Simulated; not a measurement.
## MgO (Periclase, Fm-3m): modes against uniaxial strain along [001]

Aim: how do the optical modes of MgO (Periclase, Fm-3m) shift and split under this strain?

Method: DFT LDA, scalar-relativistic, plane waves, PAW; PAW set soft_1.

The database entry behind the starting cell differs from later determinations by our own check (about 0.1 % long), so it need not match the best structure at ambient conditions.

**1. The starting structure**

The structure is cubic, space group Fm-3m (No. 225). Conventional cell: a = 4.217 Å, b = 4.217 Å, c = 4.217 Å, α = 90.00°, β = 90.00°, γ = 90.00°. Nearest to O lie 6 Mg at 2.11 Å. Nearest to Mg lie 6 O at 2.11 Å. Farther neighbours and most contacts between anions are not listed.

**2. Relaxation**

The cell and atoms are relaxed, since residual forces and stress would shift the frequencies.

input.yaml

```yaml
crystal:
  lattice:
    - [0.0, 2.1085, 2.1085]
    - [2.1085, 0.0, 2.1085]
    - [2.1085, 2.1085, 0.0]
  atoms:
    - { symbol: O, position: [0.5, 0.5, 0.5] }
    - { symbol: Mg, position: [0.0, 0.0, 0.0] }
kpoints:
  mp_grid: { grid: [10, 10, 10] }
hamiltonian:
  xc: lda
  pseudopotentials: { kind: paw, paw: { folder: soft_1 }, xc_functional: pbe }
scf:
  occupations: { method: gaussian, width: 0.02 }
output:
  forces: true
  stress: true
  eigenvalues: true
  write_density: true
  write_potential: true
  elf: true
  volumetric_format: npy
relax:
  adjacent_minimum: "off"
  f_tol: 0.005
  max_steps: 80
  cell: { stress_tol: 0.05 }
```

On the command line:

```
dft run input.yaml --threads 4 --pin off --max-ram 10240MiB --backend cpu --events-out ev --progress --plain --runs-dir out
```

Numbers of over 12 decimals in the logs are rounded to 6 here.

What it wrote:

```text
Engine: dft, aarch64-unknown-linux-gnu
Pseudopotentials: kind: paw
Pseudopotential: O, paw, valence charge 6, recommended cutoff 420 eV (normal), soft_1/O.paw
Pseudopotential: Mg, paw, valence charge 10, recommended cutoff 420 eV (normal), soft_1/Mg.paw
Functional definition: SPW92
  exchange = slater_x
  correlation = pw_c
Crystal: 2 atoms, lattice volume = 18.748 Å³
Basis set: ecut = 420 eV, 339 PW (Γ)
Bands: 12, of which v1, the nominal top of the filled ones, is band 8 counted from 1 (7 counted from 0)
Symmetry: 48 space group operations
Space group: Fm-3m (ITA 225), of the structure as read, at distance tolerance 2.7e-5 Å
k-points: 47 of 1000
Non-local potential: O, projectors of the file, l = 0: 2, l = 1: 2, l = 2: 1
Non-local potential: Mg, projectors of the file, l = 0: 3, l = 1: 2, l = 2: 1
PAW form: soft (Blöchl's): semilocal exchange-correlation on the pseudo side does not see the compensation charge
PAW frozen core: O, regenerated for the run's functional, and the local potential with it (the file was generated under x = pbe(κ = 0.804, μ = 0.219515), c = pbe(β = 0.066725))
PAW frozen core: Mg, regenerated for the run's functional, and the local potential with it (the file was generated under x = pbe(κ = 0.804, μ = 0.219515), c = pbe(β = 0.066725))
PAW one-centre angular grid: O, 110 points (default); XC on 64 Gauss nodes
PAW one-centre angular grid: Mg, 110 points (default); XC on 64 Gauss nodes
Initial density: superposition of atomic densities (chi_scale 0.1, normalization cell, long waves kept (reshape's long-wave potential 0.00 eV rms))
Initial wavefunctions: pseudopotential atomic-orbital guess
Functional: x = slater, c = lda
SCF iter   1: F=—  HF=-2460.095724 eV  |F-HF|=—  |Δ(HF+E_count)|=         —  Δρ=6.83e-2  dr2=4.50e-1  ethr=3.10e-3  ⟨swp⟩=6.0  Hψ=3452  notcnv=0
preconditioner: auto → none  [insulator: Δε(μ)=4.373 eV  Ē_g=18.047 eV  σ=0.020 eV  W_gap=1.00  n_scr=8 (ndim 8)  ℏωp=24.3 eV  f_vac=0.000  D(μ)=0.00/eV (n_scr^D=0)  ε∞_Penn≈2.8]
SCF iter   2: F=—  HF=-2460.027240 eV  |F-HF|=—  |Δ(HF+E_count)|=   6.85e-2  Δρ=2.59e-2  dr2=7.32e-2  ethr=2.81e-3  ⟨swp⟩=2.1  Hψ=1149  notcnv=0
SCF iter   3: F=—  HF=-2460.045714 eV  |F-HF|=—  |Δ(HF+E_count)|=   1.85e-2  Δρ=4.15e-3  dr2=2.09e-3  ethr=4.58e-4  ⟨swp⟩=2.6  Hψ=1007  notcnv=0
SCF iter   4: F=—  HF=-2460.047074 eV  |F-HF|=—  |Δ(HF+E_count)|=   1.36e-3  Δρ=2.75e-4  dr2=9.85e-6  ethr=1.31e-5  ⟨swp⟩=2.0  Hψ=1128  notcnv=0
SCF iter   5: F=—  HF=-2460.047073 eV  |F-HF|=—  |Δ(HF+E_count)|=   7.10e-7  Δρ=1.18e-4  dr2=1.15e-6  ethr=6.16e-8  ⟨swp⟩=2.0  Hψ=938  notcnv=0
SCF iter   6: F=-2460.047072 eV  HF=-2460.047072 eV  |F-HF|=1.91e-8  |Δ(HF+E_count)|=   7.16e-7  Δρ=1.20e-5  dr2=8.12e-9  ethr=6.25e-10  ⟨swp⟩=5.9  Hψ=3329  notcnv=0
SCF 1 converged in 6 iterations: F = -2460.047072 eV  dr2 = 8.12e-9
  greatest PAW one-centre occupation: 1.000 electrons in one spin orbital (limit 2), on the Mg atom at site 1 (counted from 0), in its partial waves of l = 1
relax step   1: F+E_penalty+E_count = -2460.04707235 eV  Δ(F+E_penalty+E_count) = +0.000e0 eV  max|allowed force component| = 1.133e-29 eV/Å  Δτ_max = 0.0000 Å  P = -6.397 GPa  Ω = 18.748 Å³  (6 SCF iters, dr2 threshold 1.00e-7 eV, accepted)
Crystal: 2 atoms, lattice volume = 18.430 Å³
Initial density: handed on by an earlier stage of this run
Initial wavefunctions: those handed on with the density
iter 1 solved again at ethr=3.14e-6 eV; its pass at ethr=3.10e-3 eV (dr2=5.02e-4 eV) is discarded
SCF iter   1: F=—  HF=-2460.058360 eV  |F-HF|=—  |Δ(HF+E_count)|=         —  Δρ=1.94e-3  dr2=4.92e-4  ethr=3.14e-6  ⟨swp⟩=2.1  Hψ=4044  notcnv=0
preconditioner: auto → none  [insulator: Δε(μ)=4.807 eV  Ē_g=18.397 eV  σ=0.020 eV  W_gap=1.00  n_scr=8 (ndim 8)  ℏωp=24.5 eV  f_vac=0.000  D(μ)=0.00/eV (n_scr^D=0)  ε∞_Penn≈2.8]
SCF iter   2: F=—  HF=-2460.058227 eV  |F-HF|=—  |Δ(HF+E_count)|=   1.33e-4  Δρ=6.11e-4  dr2=4.95e-5  ethr=3.07e-6  ⟨swp⟩=2.4  Hψ=734  notcnv=0
SCF iter   3: F=—  HF=-2460.058216 eV  |F-HF|=—  |Δ(HF+E_count)|=   1.16e-5  Δρ=1.02e-4  dr2=9.95e-7  ethr=3.09e-7  ⟨swp⟩=2.1  Hψ=685  notcnv=0
iter 4 did not close the SCF: its close was put off for the readings that it lacked (scf_convergence_deferred on its scf_iter line)
SCF iter   4: F=-2460.058215 eV  HF=-2460.058215 eV  |F-HF|=1.96e-8  |Δ(HF+E_count)|=   4.45e-8  Δρ=1.24e-5  dr2=1.76e-8  ethr=6.22e-9  ⟨swp⟩=2.1  Hψ=927  notcnv=0
iter 5 did not close the SCF: its close was put off for the readings that it lacked (scf_convergence_deferred on its scf_iter line)
SCF iter   5: F=-2460.058215 eV  HF=-2460.058215 eV  |F-HF|=2.23e-10  |Δ(HF+E_count)|=   9.03e-9  Δρ=1.94e-6  dr2=5.08e-10  ethr=1.10e-10  ⟨swp⟩=2.3  Hψ=935  notcnv=0
SCF iter   6: F=-2460.058215 eV  HF=-2460.058215 eV  |F-HF|=2.46e-11  |Δ(HF+E_count)|=  5.68e-11  Δρ=4.70e-7  dr2=1.28e-11  ethr=3.17e-12  ⟨swp⟩=4.3  Hψ=2786  notcnv=0
SCF 2 converged in 6 iterations: F = -2460.058215 eV  dr2 = 1.28e-11
relax step   2: F+E_penalty+E_count = -2460.05821546 eV  Δ(F+E_penalty+E_count) = -1.114e-2 eV  max|allowed force component| = 7.059e-30 eV/Å  Δτ_max = 0.0000 Å  P = -3.723 GPa  Ω = 18.430 Å³  energy of the carried Pulay correction = +1.066e-3 eV  (6 SCF iters, dr2 threshold 2.00e-7 eV, accepted)
Crystal: 2 atoms, lattice volume = 18.005 Å³
iter 1 solved again at ethr=5.83e-6 eV; its pass at ethr=3.10e-3 eV (dr2=9.32e-4 eV) is discarded
SCF iter   1: F=—  HF=-2460.064715 eV  |F-HF|=—  |Δ(HF+E_count)|=         —  Δρ=2.76e-3  dr2=9.83e-4  ethr=5.83e-6  ⟨swp⟩=1.0  Hψ=4141  notcnv=0
preconditioner: auto → none  [insulator: Δε(μ)=5.047 eV  Ē_g=18.672 eV  σ=0.020 eV  W_gap=1.00  n_scr=8 (ndim 8)  ℏωp=24.8 eV  f_vac=0.000  D(μ)=0.00/eV (n_scr^D=0)  ε∞_Penn≈2.8]
SCF iter   2: F=—  HF=-2460.064438 eV  |F-HF|=—  |Δ(HF+E_count)|=   2.77e-4  Δρ=8.50e-4  dr2=9.59e-5  ethr=5.83e-6  ⟨swp⟩=2.4  Hψ=819  notcnv=0
SCF iter   3: F=—  HF=-2460.064415 eV  |F-HF|=—  |Δ(HF+E_count)|=   2.32e-5  Δρ=1.49e-4  dr2=1.96e-6  ethr=6.00e-7  ⟨swp⟩=2.1  Hψ=699  notcnv=0
iter 4 did not close the SCF: its close was put off for the readings that it lacked (scf_convergence_deferred on its scf_iter line)
SCF iter   4: F=-2460.064415 eV  HF=-2460.064415 eV  |F-HF|=1.25e-8  |Δ(HF+E_count)|=   1.47e-7  Δρ=9.54e-6  dr2=1.23e-8  ethr=1.22e-8  ⟨swp⟩=1.4  Hψ=637  notcnv=0
iter 5 did not close the SCF: its close was put off for the readings that it lacked (scf_convergence_deferred on its scf_iter line)
SCF iter   5: F=-2460.064415 eV  HF=-2460.064415 eV  |F-HF|=6.41e-11  |Δ(HF+E_count)|=   2.66e-9  Δρ=2.50e-6  dr2=4.46e-10  ethr=7.69e-11  ⟨swp⟩=2.0  Hψ=931  notcnv=0
SCF iter   6: F=-2460.064415 eV  HF=-2460.064415 eV  |F-HF|=4.55e-13  |Δ(HF+E_count)|=  9.41e-11  Δρ=3.27e-7  dr2=7.50e-12  ethr=2.79e-12  ⟨swp⟩=4.9  Hψ=2574  notcnv=0
SCF 3 converged in 6 iterations: F = -2460.064415 eV  dr2 = 7.50e-12
relax step   3: F+E_penalty+E_count = -2460.06441515 eV  Δ(F+E_penalty+E_count) = -6.200e-3 eV  max|allowed force component| = 3.438e-29 eV/Å  Δτ_max = 0.0000 Å  P = +0.220 GPa  Ω = 18.005 Å³  energy of the carried Pulay correction = +2.521e-3 eV  (6 SCF iters, dr2 threshold 2.00e-7 eV, accepted)
[...]
relax step   4: F+E_penalty+E_count = -2460.06435029 eV  Δ(F+E_penalty+E_count) = +6.486e-5 eV  max|allowed force component| = 5.091e-30 eV/Å  Δτ_max = 0.0000 Å  P = -0.007 GPa  Ω = 18.028 Å³  energy of the carried Pulay correction = +2.440e-3 eV  (6 SCF iters, dr2 threshold 1.21e-7 eV, accepted)
[...]
relax step   5: F+E_penalty+E_count = -2460.06240339 eV  Δ(F+E_penalty+E_count) = +1.947e-3 eV  max|allowed force component| = 5.033e-30 eV/Å  Δτ_max = 0.0000 Å  P = -0.213 GPa  Ω = 18.028 Å³  stress off target by 2.13e-1 GPa  SCF on the basis re-selected at this cell (its energy is not comparable with the rows above)  (6 SCF iters)
[...]
relax step   6: F+E_penalty+E_count = -2460.06249132 eV  Δ(F+E_penalty+E_count) = -8.792e-5 eV  max|allowed force component| = 2.238e-29 eV/Å  Δτ_max = 0.0000 Å  P = -0.001 GPa  Ω = 18.006 Å³  energy of the carried Pulay correction = +7.328e-5 eV  (6 SCF iters, dr2 threshold 1.14e-7 eV, accepted)
iter 1 solved again at ethr=1.17e-7 eV; its pass at ethr=3.10e-3 eV (dr2=1.87e-5 eV) is discarded
SCF iter   1: F=—  HF=-2460.062277 eV  |F-HF|=—  |Δ(HF+E_count)|=         —  Δρ=3.00e-5  dr2=2.32e-8  ethr=1.17e-7  ⟨swp⟩=3.2  Hψ=5129  notcnv=0
preconditioner: auto → none  [insulator: Δε(μ)=5.029 eV  Ē_g=18.656 eV  σ=0.020 eV  W_gap=1.00  n_scr=8 (ndim 8)  ℏωp=24.8 eV  f_vac=0.000  D(μ)=0.00/eV (n_scr^D=0)  ε∞_Penn≈2.8]
SCF iter   2: F=—  HF=-2460.062277 eV  |F-HF|=—  |Δ(HF+E_count)|=   5.63e-7  Δρ=1.34e-5  dr2=3.89e-9  ethr=1.45e-10  ⟨swp⟩=2.1  Hψ=848  notcnv=0
SCF iter   3: F=—  HF=-2460.062277 eV  |F-HF|=—  |Δ(HF+E_count)|=   1.21e-9  Δρ=2.12e-6  dr2=9.38e-11  ethr=2.43e-11  ⟨swp⟩=1.1  Hψ=577  notcnv=0
iter 4 did not close the SCF: its close was put off for the readings that it lacked (scf_convergence_deferred on its scf_iter line)
SCF iter   4: F=-2460.062277 eV  HF=-2460.062277 eV  |F-HF|=0.00e0  |Δ(HF+E_count)|=  4.41e-11  Δρ=1.01e-7  dr2=7.25e-13  ethr=1.00e-12  ⟨swp⟩=1.7  Hψ=660  notcnv=0
iter 5 did not close the SCF: its close was put off for the readings that it lacked (scf_convergence_deferred on its scf_iter line)
SCF iter   5: F=-2460.062277 eV  HF=-2460.062277 eV  |F-HF|=0.00e0  |Δ(HF+E_count)|=  1.36e-12  Δρ=1.29e-8  dr2=1.41e-14  ethr=1.00e-12  ⟨swp⟩=1.0  Hψ=564  notcnv=0
iter 6 did not close the SCF: its close was put off for the readings that it lacked (scf_convergence_deferred on its scf_iter line)
SCF iter   6: F=-2460.062277 eV  HF=-2460.062277 eV  |F-HF|=4.55e-13  |Δ(HF+E_count)|=  4.55e-13  Δρ=1.30e-9  dr2=1.40e-16  ethr=1.00e-12  ⟨swp⟩=1.0  Hψ=564  notcnv=0
iter 7 did not close the SCF: its close was put off for the readings that it lacked (scf_convergence_deferred on its scf_iter line)
SCF iter   7: F=-2460.062277 eV  HF=-2460.062277 eV  |F-HF|=0.00e0  |Δ(HF+E_count)|=    0.00e0  Δρ=7.51e-10  dr2=4.35e-17  ethr=1.00e-12  ⟨swp⟩=1.0  Hψ=564  notcnv=0
SCF iter   8: F=-2460.062277 eV  HF=-2460.062277 eV  |F-HF|=4.55e-13  |Δ(HF+E_count)|=  4.55e-13  Δρ=4.32e-11  dr2=1.53e-19  ethr=1.00e-12  ⟨swp⟩=2.2  Hψ=1598  notcnv=0
SCF 7 converged in 8 iterations: F = -2460.062277 eV  dr2 = 1.53e-19
relax step   7: F+E_penalty+E_count = -2460.06227658 eV  Δ(F+E_penalty+E_count) = +2.147e-4 eV  max|allowed force component| = 5.358e-30 eV/Å  Δτ_max = 0.0000 Å  P = -0.007 GPa  Ω = 18.006 Å³  stress off target by 7.20e-3 GPa  SCF on the basis re-selected at this cell (its energy is not comparable with the rows above)  (8 SCF iters)
basis re-selected at this cell: Δ(F+E_penalty+E_count) = +2.147e-4 eV, ΔP = -0.006 GPa vs the last step (what re-selecting the basis moved, of the pressure what is left beyond the Pulay correction that the steps carried, after the strain that the cell walked since its last selection, with what the two solves' SCF thresholds leave and, on support functions, any second-order correction that the steps lacked; it is no m [...]
SCF converged after 8 iterations
Free energy (F): -2460.062277 eV
Harris-Foulkes:  -2460.062277 eV  (|F-HF|=4.55e-13)
Internal energy: -2460.062277 eV  (E = F + TS)
E sigma→0 (E₀):  -2460.062277 eV
Fermi energy:    10.659776 eV
--- Per-component energies (eV) ---
  E_band       = -289.090937
  E_kinetic    = 243.463096
  E_local      = -1668.322486  (includes V_loc(G=0)·N_el)
  E_nonlocal   = 249.449615
  E_hartree    = 551.046925
  E_xc         = -99.496515
  E_vxc        = -128.369697  (∫ρ·V_xc dr)
  E_paw        = -431.150851  (= ΣΔE_a)
  E_vpaw       = -87.406146  (= ΣTr[D̂ρ^β])
  E_aug_tail   = 0.000831  (compensation charges beyond the density's cutoff)
  E_ewald      = -1305.300292
  E_core_change = 0.247401  (= ΣΔE_core)
  E_smearing   = -0.000000  (= −TS)
  E_closure    = -0.000000  (closes the sum)
  Σ components = -2460.062277   (vs F -2460.062277, Δ=0.00e0)
--- Forces (eV/Å), atoms counted from 1 ---
  atom   1  O     -0.00000000    -0.00000000    -0.00000000
  atom   2  Mg     0.00000000     0.00000000     0.00000000
  max |Σ_I F_I| component: 1.03e-29 eV/Å
--- Stress (GPa, compression-positive) ---
       -0.007198      -0.000000      -0.000000
       -0.000000      -0.007198      -0.000000
       -0.000000      -0.000000      -0.007198
  P = ⅓ Tr σ = -0.0072 GPa (-0.072 kbar)
--- Band table (eV; the first three rows and the last of 47) ---
  k-point 0: bands = [... 4 lower, -9.0479, 8.1453, 8.1453, 8.1453, 13.1742, 23.8869, 23.8869, 23.8869]
  k-point 1: bands = [... 4 lower, -8.9265, 7.4816, 8.0728, 8.0728, 13.7921, 22.6480, 24.1372, 24.1372]
  k-point 2: bands = [... 4 lower, -8.5919, 6.1105, 7.8887, 7.8887, 14.9617, 21.1649, 24.6572, 24.6572]
  k-point 46: bands = [... 4 lower, -7.2504, 4.6484, 5.4873, 6.3182, 19.1502, 20.1435, 20.4370, 24.3011]
--- Relaxed structure (5 steps of the walk, 5 accepted, 2 SCFs on fresh bases) ---
  F+E_penalty+E_count = -2460.06227658 eV   max|allowed force component| = 5.358e-30 eV/Å   (the final SCF, on the basis selected at the relaxed cell)
  cell:  # Å, volume = 18.0062 Å³
    - [0, 2.080323, 2.080323]
    - [2.080323, 0, 2.080323]
    - [2.080323, 2.080323, 0]
  atoms:
    - { symbol: O, position: [0.5, 0.500000, 0.5] }
    - { symbol: Mg, position: [0, 0, 0] }
```

Wall time 1.9 s (4 threads of Arm Neoverse V2, shared host); peak memory 0.27 GiB; 5.7 s of CPU time.

Relaxation path:

```csv
step,energy less that of the first step (eV),largest force component (eV/Å),pressure (GPa),volume (Å³)
1,0.0000,0.0000,-6.40,18.75
2,-0.0111,0.0000,-3.72,18.43
3,-0.0173,0.0000,0.22,18.00
4,-0.0173,0.0000,-0.01,18.03
5*,-0.0153,0.0000,-0.21,18.03
6,-0.0154,0.0000,0.00,18.01
7*,-0.0152,0.0000,-0.01,18.01
```

Relaxation steps marked * repeat the geometry before them on a plane-wave basis chosen anew for their cell, so energy and pressure can jump there.

The run keeps the 48 symmetry operations that it works with, so distortions that break them were not tested.

```csv
"conventional cell, symmetrised",before,after,change
a (Å),4.217,4.161,-1.3 %
b (Å),4.217,4.161,-1.3 %
c (Å),4.217,4.161,-1.3 %
volume (Å³/atom),9.37,9.00,-4.0 %
```

Final coordinates:

```cif
data_structure
_symmetry_space_group_name_H-M 'P 1'
_symmetry_Int_Tables_number 1
_cell_length_a 2.9420
_cell_length_b 2.9420
_cell_length_c 2.9420
_cell_angle_alpha 60.000
_cell_angle_beta 60.000
_cell_angle_gamma 60.000
_cell_volume 18.01
loop_
_atom_site_label
_atom_site_type_symbol
_atom_site_fract_x
_atom_site_fract_y
_atom_site_fract_z
_atom_site_occupancy
O1 O 0.50000 0.50000 0.50000 1
Mg2 Mg 0.00000 0.00000 0.00000 1
```

Numbers from this step:

| Quantity | Value |
| --- | --- |
| pressure | -0.007198 GPa |
| gap on the k-mesh | 5.029 eV |
| volume per atom | 9.003 Å³ |

Electrostatic potential energy in the ac plane of the conventional cell at fractional y = 0.000, with atoms of O and Mg within 0.2 Å of it. With pseudopotentials it is smooth inside the atoms' cores, unlike the true potential.

Values in eV, 14 rows by 14 columns, each cell a mean:
```
-75 -55 -15   5   7 -13 -29 -34 -24  -2   8  -1 -33 -69
-40 -23  -1   8  10   3 -13 -18  -6   8  10   5 -10 -33
 -3   2   7  10  11  10   7   6   9  11  11   9   5  -1
  8   9  10  11  10   8   5   5   7   9  11  11  10   8
 -5   3  10  10   7  -1 -15 -20  -9   3   9  11   8  -2
-27 -18   3   9   2 -23 -55 -64 -42  -9   7   9  -6 -24
-41 -27  -5   8  -3 -40 -75 -76 -64 -20   5   6 -18 -34
-34 -24  -2   8  -1 -33 -69 -75 -55 -15   5   7 -13 -29
-18  -6   8  10   5 -10 -33 -40 -23  -1   8  10   3 -13
  6   9  11  11   9   5  -1  -3   2   7  10  11  10   7
  5   7   9  11  11  10   8   8   9  10  11  10   8   5
-20  -9   3   9  11   8  -2  -5   3  10  10   7  -1 -15
-64 -42  -9   7   9  -6 -24 -27 -18   3   9   2 -23 -55
-76 -64 -20   5   6 -18 -34 -41 -27  -5   8  -3 -40 -75
```
Columns run along a (4.2 Å; values clipped at the 3rd and 97th percentile), rows up along c (4.2 Å), edges of the conventional cell, whose origin can differ from the input's. Atoms in or near the plane, at fractional coordinates: O at (0.50, 0.00), O at (0.00, 0.50), Mg at (0.00, 0.00), Mg at (0.50, 0.50).

ELF in the ac plane of the conventional cell at fractional y = 0.000, with atoms of O and Mg within 0.2 Å of it. It is the smooth field of the valence electrons, not physical close to the nuclei.

Ten even steps from '_' (0.06) to '@' (0.80), each cell a mean:
```
::--..::%%@@##**@@@@++__::::
::..__..**@@@@@@@@%%==____::
..______--**%%%%##++..______
**++--..__..::::::..__..==++
@@@@##--____....____..++%%@@
%%@@@@++__..--::::__::##@@@@
==%%@@**..::::..::..::%%@@**
**@@@@++__::::::--..::%%@@##
@@@@%%==____::::..__..**@@@@
%%##++..______..______--**%%
::::..__..==++**++--..__..::
..____..++%%@@@@@@##--____..
::::__::##@@@@%%@@@@++__..--
..::..::%%@@**==%%@@**..::::
```
Columns run along a (4.2 Å), rows up along c (4.2 Å), edges of the conventional cell, whose origin can differ from the input's. Atoms in or near the plane, at fractional coordinates: O at (0.50, 0.00), O at (0.00, 0.50), Mg at (0.00, 0.00), Mg at (0.50, 0.50).

Valence density in the ac plane of the conventional cell at fractional y = 0.000, with atoms of O and Mg within 0.2 Å of it. It is the smooth field of the valence electrons, not physical close to the nuclei.

Ten steps, logarithmic in the rise over the least value, from '0' (0 e/Å³) to '9' (26 e/Å³), each cell a mean:
```
97312467531158
64001345421025
10000122210001
11000011000011
43100033200123
65310478620245
76411699831257
75311589731246
54210256400134
22100011000012
10000111100001
32001234310003
86202456531047
98312577641169
```
Columns run along a (4.2 Å), rows up along c (4.2 Å), edges of the conventional cell, whose origin can differ from the input's. Atoms in or near the plane, at fractional coordinates: O at (0.50, 0.00), O at (0.00, 0.50), Mg at (0.00, 0.00), Mg at (0.50, 0.50).

In this step the volume went from 9.37 to 9.00 Å³/atom.

**3. Tight relaxation**

Phonons need small forces and stress, so the relaxation is finished with tight tolerances on 12×12×12 k points.

input.yaml

```yaml
crystal:
  lattice:
    - [0.0, 2.0803230023, 2.0803230023]
    - [2.0803230023, 0.0, 2.0803230023]
    - [2.0803230023, 2.0803230023, 0.0]
  atoms:
    - { symbol: O, position: [0.5, 0.5, 0.5] }
    - { symbol: Mg, position: [0.0, 0.0, 0.0] }
kpoints:
  mp_grid: { grid: [12, 12, 12] }
hamiltonian:
  xc: lda
  pseudopotentials: { kind: paw, paw: { folder: soft_1 }, xc_functional: pbe }
scf:
  occupations: { method: fixed }
output:
  forces: true
  stress: true
  eigenvalues: true
relax:
  adjacent_minimum: "off"
  f_tol: 0.001
  max_steps: 60
  cell: { stress_tol: 0.01 }
```

What it wrote:

```text
[...]
Crystal: 2 atoms, lattice volume = 18.006 Å³
Basis set: ecut = 420 eV, 339 PW (Γ)
Bands: 12, of which v1, the nominal top of the filled ones, is band 8 counted from 1 (7 counted from 0)
Symmetry: 48 space group operations
[...]
k-points: 72 of 1728
[...]
k-point 71: bands = [... 4 lower, -7.2430, 5.0450, 5.0450, 6.2762, 19.8489, 19.8489, 20.4674, 23.8944]
--- Relaxed structure (1 steps of the walk, 1 accepted, 1 SCFs on fresh bases) ---
[...]
cell:  # Å, volume = 18.0062 Å³
    - [0.0, 2.0803230023, 2.0803230023]
    - [2.0803230023, 0.0, 2.0803230023]
    - [2.0803230023, 2.0803230023, 0.0]
  atoms:
    - { symbol: O, position: [0.5, 0.5, 0.5] }
    - { symbol: Mg, position: [0.0, 0.0, 0.0] }
[key lines of the parts left out:]
SCF converged after 5 iterations
Free energy (F): -2460.062319 eV
Fermi energy:    8.145263 eV
P = ⅓ Tr σ = -0.0095 GPa (-0.095 kbar)
```

Run time: 0.71 s. Hardware: 4 threads; peak memory 0.25 GiB.

Little changed from the start: no atom moved by 0.005 Å and no cell edge by 0.1 %.

This step gave:

| Item | Value |
| --- | --- |
| pressure | -0.009545 GPa |

The forces vanish by symmetry and the pressure is -0.010 GPa, within the tolerances set. The cell now holds 9.00 Å³/atom.

(Part 1 of 3 ends here.)

[Logs are printed without paths, hosts, clocks, repeated set-up lines and the standing remarks that a program may print on its own settings, such as how far it seeks lower states.]

[Hosts, paths, dates, database ids (printed as entryN), source tags and the programs' standing remarks are cut or masked in the printed files.]
